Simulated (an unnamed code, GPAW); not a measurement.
**Energy-loss spectra of SnSeS (model structure) at finite momentum**

What would EELS show for SnSeS (model structure) at finite q? The cell was made here by substitution or stacking, whether or not such a phase is known. The cell is first relaxed with the unnamed code.

Method: DFT, RPBE, plane-wave PAW (GPAW data sets), scalar-relativistic, RPA, finite momentum transfer, in GPAW 26.7.0.

## Step 1: Set-up

The cell holds 3 atoms: 1 Sn, 1 Se and 1 S. Cell: a = 3.675 Å, b = 3.675 Å, c = 29.694 Å, α = 90.0°, β = 90.0°, γ = 120.0°. The Se of the upper face replaced by S in a single layer of SnSe2. Vacuum lies along c. The height across the vacuum is the one that the program set for its solve, not the one typed.

## Step 2: Relaxation

The structure was built or cut out here, so it is relaxed before any spectrum is computed.

This step: DFT, RPBE, plane-wave PAW, default files, scalar-relativistic, relaxation (unnamed code).

The input, input.yaml:

```yaml
crystal:
  lattice:
    - [3.67525198, 0.0, 0.0]
    - [-1.83762599, 3.18286158, 0.0]
    - [0.0, 0.0, 19.055728]
  atoms:
    - { symbol: Sn, position: [0.0, 0.0, 0.5] }
    - { symbol: Se, position: [0.3333333333, 0.6666666667, 0.42267724] }
    - { symbol: S, position: [0.6666666667, 0.3333333333, 0.57732276] }
  periodic: [true, true, false]
kpoints:
  mp_grid: { grid: [7, 7, 1] }
scf:
  occupations: { method: fermi_dirac, width: 0.05 }
hamiltonian:
  xc: rpbe
output:
  forces: true
  stress: true
  write_density: true
  write_potential: true
  elf: true
  volumetric_format: npy
relax:
  f_tol: 0.02
  max_steps: 50
  cell: {}
```

The run is started by

```console
$ dft run input.yaml --threads 1 --pin off --max-ram 4096MiB --backend cpu --events-out ev --progress --plain --runs-dir out
```

Numbers of over 12 decimals in the logs are rounded to 6 here.

What it wrote:

```text
[...]
F+E_penalty+E_count = -12414.55145742 eV   max|allowed force component| = 6.521e-3 eV/Å   (the final SCF, on the basis selected at the relaxed cell)
  cell:  # Å, volume = 376.7211 Å³
    - [3.827472, 0.0, 0]
    - [-1.913736, 3.314688, 0]
    - [0, 0, 29.693766]
  atoms:
    - { symbol: Sn, position: [1.0599891972489273e-18, 0, 0.322643] }
    - { symbol: Se, position: [0.333333, 0.666667, 0.268174] }
    - { symbol: S, position: [0.666667, 0.333333, 0.371795] }
[key lines of the parts left out:]
SCF converged after 10 iterations
Free energy (F): -12414.551457 eV
Fermi energy:    -5.686107 eV
P = ½ c Tr σ = -0.0247 N/m
```

Run time: 70 s. Hardware: 1 thread of Intel Xeon Platinum 8375C at 2.90GHz (Ice Lake), shared host; peak memory 0.58 GiB.

With the open boundary the program solves in a cell lengthened to 29.7 Å along the normal; volumes below are of that cell.

Step by step:

```
step  energy less that of the first step (eV)  largest force component (eV/Å)  volume (Å³)
   1                                   0.0000                          2.1714       347.35
   2                                  -0.2046                          1.0435       355.51
   3                                  -0.3080                          0.3127       376.09
   4                                  -0.3043                          0.3664       376.47
   5                                  -0.3114                          0.0056       376.72
  6*                                  -0.3130                          0.0065       376.72
```

Relaxation steps marked * repeat the geometry before them on a plane-wave basis chosen anew for their cell, so energy and pressure can jump there. Relaxation step 4 was tried and not accepted.

Forces are held to the 6 operations that the run works with; a distortion that breaks them can't arise in this run.

```
cell as run  before  after  change
      a (Å)   3.675  3.827  +4.1 %
      b (Å)   3.675  3.827  +4.1 %
```

The atoms that moved most (Å, along periodic axes as changes of fractional coordinates times the final cell, across vacuum about the mean position):

```
atom     dx     dy      dz  length
 Se2  0.000  0.000  -0.091   0.091
 Sn1  0.000  0.000   0.053   0.053
  S3  0.000  0.000   0.039   0.039
```

The relaxed structure:

```cif
data_structure
_symmetry_space_group_name_H-M 'P 1'
_symmetry_Int_Tables_number 1
_cell_length_a 3.8275
_cell_length_b 3.8275
_cell_length_c 29.6938
_cell_angle_alpha 90.000
_cell_angle_beta 90.000
_cell_angle_gamma 120.000
_cell_volume 376.72
loop_
_atom_site_label
_atom_site_type_symbol
_atom_site_fract_x
_atom_site_fract_y
_atom_site_fract_z
_atom_site_occupancy
Sn1 Sn 0.00000 0.00000 0.32264 1
Se2 Se 0.33333 0.66667 0.26817 1
S3 S 0.66667 0.33333 0.37179 1
```

The relaxation ends with a largest force component of 0.0065 eV/Å.

## Step 3: Ground state

The self-consistent density comes first; it also tells whether there is a gap, which decides the occupations and the need for a Drude term.

This step: DFT, RPBE, plane-wave PAW (GPAW data sets), scalar-relativistic, ground state (GPAW 26.7.0).

The cell differs from the one that the last finished run ended in (c 29.694 → 19.056 Å).

The input, gs.py:

```python
from ase import Atoms
from ase.dft.bandgap import bandgap
from gpaw import GPAW, PW, FermiDirac

atoms = Atoms(['Sn', 'Se', 'S'],
              cell=[[3.827471736887, 0.000000000029, 0.000000000000],
                    [-1.913735868468, 3.314687756397, 0.000000000000],
                    [0.000000000000, 0.000000000000, 19.055728000000]],
              scaled_positions=[[0.000000000000, 1.000000000000, 0.504143194300],
                                [0.333333333333, 0.666666666667, 0.419266005100],
                                [0.666666666667, 0.333333333333, 0.580733994900]],
              pbc=[True, True, False])
atoms.calc = GPAW(mode=PW(500), xc='RPBE', kpts={'size': (7, 7, 1), 'gamma': True},
                  occupations=FermiDirac(0.05), maxiter=150, txt='gs.txt')
print('energy (eV)', atoms.get_potential_energy())
print('Fermi level (eV)', atoms.calc.get_fermi_level())
print('valence electrons', atoms.calc.get_number_of_electrons())
print('gap (eV)', bandgap(atoms.calc, output=None)[0])
print('direct gap (eV)', bandgap(atoms.calc, direct=True, output=None)[0])
atoms.calc.write('gs.gpw')
```

The run is started by

```console
$ OMP_NUM_THREADS=1 python gs.py
```

What it wrote:

```text
__  _  _
 | _ |_)|_||  |
 |__||  | ||/\| - 26.7.0

Versions:
  Python: 3.12.14
  ASE:    3.29.0
  Numpy:  2.5.5
  Scipy:  1.18.1
  Libxc:  7.0.0

Input parameters:
  mode=PW(ecut=500.0),
  kpts=MonkhorstPack(size=(7, 7, 1), gamma=True),
  maxiter=150,
  occupations=Occupations(name='fermi-dirac', width=0.05, fixmagmom=False),
  xc=XC(name='RPBE')

Diagonalizing LCAO Hamiltonian
Converting LCAO to pw mode

[...]
|         15 |         1.917 |     0.000 |
|         16 |         1.917 |     0.000 |

Gap: 1.144 eV
Transition (v -> c):
  (s=0, k=0, n=12, [0.00, 0.00, 0.00]) -> (s=0, k=5, n=13, [0.43, 0.00, 0.00])
Direct/indirect transitions are different
Direct gap: 1.479 eV
Transition at: (s=0, k=5, n=12, [0.43, 0.00, 0.00])
vacuum-level: 3.369  # V

--- standard output ---
energy (eV) -11.800657
Fermi level (eV) -2.313122
valence electrons 26.0
gap (eV) 1.144238
direct gap (eV) 1.479193
[key lines of the parts left out:]
Converged in 11 steps
Free energy:     -11.800658
dipole moment: (-6.837155, -10.714313, -0.032923)  # |e|*Ang
```

Numbers from this step:

- energy: -11.80 eV
- Fermi energy: -2.313 eV
- gap on the k-mesh: 1.144 eV
- direct gap on the mesh: 1.479 eV
- electrons: 26

There is a gap, 1.14 eV on this mesh (points off the mesh can give less).

## Step 4: Bands for the response

The response needs many more empty bands than the density does.

This step: DFT, RPBE, plane-wave PAW (GPAW data sets), scalar-relativistic, bands at fixed density (GPAW 26.7.0).

The input, nscf.py:

```python
from ase.dft.bandgap import bandgap
from gpaw import GPAW, FermiDirac

calc = GPAW('gs.gpw').fixed_density(kpts={'size': (18, 18, 1), 'gamma': True}, nbands=58, convergence={'bands': 52},
                                    occupations=FermiDirac(0.001), txt='nscf.txt')
print('gap (eV)', bandgap(calc, output=None)[0])
print('direct gap (eV)', bandgap(calc, direct=True, output=None)[0])
print('top band over the Fermi level (eV)', min(calc.get_eigenvalues(kpt=k)[51] for k in range(len(calc.get_ibz_k_points()))) - calc.get_fermi_level())
calc.write('full.gpw', mode='all')
```

The run is started by

```console
$ OMP_NUM_THREADS=1 python nscf.py
```

What it wrote:

```text
Diagonalizing LCAO Hamiltonian
Converting LCAO to pw mode
convergence criteria:
- Maximum integral of absolute [eigenst]ate change: 4e-08 eV^2 / valence electron
maximum number of iterations: 150

SCF iterations
|iter     |      energy | eigst |  dens |
|iter:   1||             | +3.60 |       |
|iter:   2||             | +2.18 |       |
|iter:   3||             | +1.27 |       |
[...]
|iter:  13||             | -6.61 |       |
|iter:  14||             | -7.05 |       |
|iter:  15||             | -7.40c|       |
SCF steps: 15
  __  _  _
 | _ |_)|_||  |
 |__||  | ||/\| - 26.7.0

Versions:
  Python: 3.12.14
  ASE:    3.29.0
  Numpy:  2.5.5
  Scipy:  1.18.1
  Libxc:  7.0.0

Input parameters:
  mode=PW(ecut=500.0),
  convergence={'bands': 52},
  gpts=array([ 20,  20, 100]),
  kpts=MonkhorstPack(size=(18, 18, 1), gamma=True),
  maxiter=150,
  nbands=58,
  occupations=Occupations(name='fermi-dirac', width=0.001, fixmagmom=False),
  parallel={},
  xc=XC(name='RPBE')

--- standard output ---
gap (eV) 1.051730
direct gap (eV) 1.408405
top band over the Fermi level (eV) 18.160061
```

Read-outs, printed or worked out from the files:

* gap on the k-mesh: 1.052 eV
* direct gap on the mesh: 1.408 eV

## Step 5: Loss at finite momentum

At finite momentum transfer the loss function −Im 1/ε shows plasmons and single-particle transitions.

This step: DFT, RPBE, plane-wave PAW (GPAW data sets), scalar-relativistic, RPA, finite momentum transfer (GPAW 26.7.0).

The input, eels.py:

```python
import numpy as np
from gpaw.response.df import DielectricFunction

df = DielectricFunction('full.gpw', frequencies={'type': 'nonlinear', 'domega0': 0.03, 'omega2': 8},
                        ecut=50,
                        eta=0.1,
                        nbands=52,
                        truncation='2D',
                        txt='df.txt')
for i, q_c in enumerate([[0.0555555556, 0.0000000000, 0.0000000000], [0.1111111111, 0.0000000000, 0.0000000000], [0.2222222222, 0.0000000000, 0.0000000000], [0.3333333333, 0.0000000000, 0.0000000000], [0.5000000000, 0.0000000000, 0.0000000000]]):
    df.get_eels_spectrum(xc='RPA', q_c=np.array(q_c), filename=f'eels_{i}.csv')
```

The run is started by

```console
$ OMP_NUM_THREADS=1 python eels.py
```

What it wrote:

```text
Using integrator: PointIntegrator
NonLinearFrequencyDescriptor(from 0.000 to 41.402 eV, 440 points)
Nonperiodic BCs:  [False False  True]
Using integrator: PointIntegrator
NonLinearFrequencyDescriptor(from 0.000 to 41.402 eV, 440 points)
Nonperiodic BCs:  [False False  True]

Calculating chi0 body with:
    Ground state adapter containing:
    Number of spins: 1
    Number of kpoints: 324
    Number of irreducible kpoints: 37
    Number of completely occupied states: 13
    Number of partially occupied states: 13

    Linear response parametrization:
    q_c: [0.0555555556, 0.0, 0.0]
    Number of frequency points: 440
    Planewave cutoff: 50.0
    Number of bands: 52
    Number of planewaves: 189
    Broadening (eta): 0.1

Integrating chi0 body.

Symmetries of q_c:
    Direct symmetries (Uq -> q): 2
    Indirect symmetries (TUq -> q): 0
In total 2 allowed symmetries.

171 groups of equivalent kpoints. 47.222222% reduction.

Integral kind: spectral function
```

Numbers from this step:

| Quantity | Value |
| --- | --- |
| centre of weight of the strongest loss peak in the window | 7.611 eV |

The loss function −Im 1/ε(q,E) has structure finer than the step of the table below, so its rows give means over 1 eV, whole bins alone (the curve runs from 0 to 18.0 eV). Peaks (eV: height): q = 0.11 Å⁻¹ 7.6: 2.08, 9.7: 1.53; q = 0.21 Å⁻¹ 8.0: 0.960, 10.7: 0.968, 12.8: 0.896; q = 0.42 Å⁻¹ 8.1: 0.450, 15.1: 0.609; q = 0.63 Å⁻¹ 8.5: 0.292, 17.1: 0.469; q = 0.95 Å⁻¹ 3.3: 0.0565, 9.7: 0.183.

The momentum lies along (0.87, 0.50, 0.00); shown as far as the bands summed reach, 18 eV; for a sheet the height is as the program scales it. The loss function −Im 1/ε(q,E) by energy loss; means over each step:

```
energy loss (eV)  q = 0.11 Å⁻¹  q = 0.21 Å⁻¹  q = 0.42 Å⁻¹  q = 0.63 Å⁻¹  q = 0.95 Å⁻¹
               1       0.00786       0.00293       0.00136       0.00109       0.00102
               2        0.0714        0.0314        0.0124        0.0101       0.00830
               3         0.113        0.0556        0.0403        0.0340        0.0288
               4         0.263        0.0979        0.0380        0.0318        0.0225
               5         0.416         0.145        0.0572        0.0421        0.0250
               6         0.613         0.256         0.109        0.0659        0.0625
               7          1.09         0.389         0.182         0.131         0.100
               8          1.40         0.803         0.393         0.238         0.126
               9          1.07         0.578         0.338         0.249         0.116
              10          1.36         0.833         0.347         0.200         0.163
              11         0.990         0.838         0.378         0.232         0.155
              12         0.829         0.848         0.437         0.267         0.178
              13         0.626         0.828         0.533         0.314         0.175
              14         0.492         0.665         0.537         0.345         0.182
              15         0.428         0.602         0.585         0.371         0.196
              16         0.328         0.503         0.575         0.417         0.205
              17         0.207         0.332         0.528         0.461         0.252
```

## Step 6: Outcome

| Quantity | Value |
| --- | --- |
| centre of weight of the strongest loss peak in the window (loss at finite momentum, q = 0.10 per Å) | 7.61 eV |

In words: At q = 0.11 Å⁻¹ the loss function has distinct maxima near 5.5 eV, 7.6 eV, 9.7 eV and 11.2 eV. Heights and fine structure depend on the k-mesh and the broadening typed. The window ends at 18 eV, and stronger loss can lie above it. Excitons are missing, and the RPBE gap sets the onset of loss too low as a rule.

[Machine, clock and banner lines and Python warnings are left out of the logs.]

[Logs are printed without paths, hosts, clocks, repeated set-up lines and the standing remarks that a program may print on its own settings, such as how far it seeks lower states.]

[Hosts, paths, dates, database ids (printed as entryN), source tags and the programs' standing remarks are cut or masked in the printed files.]
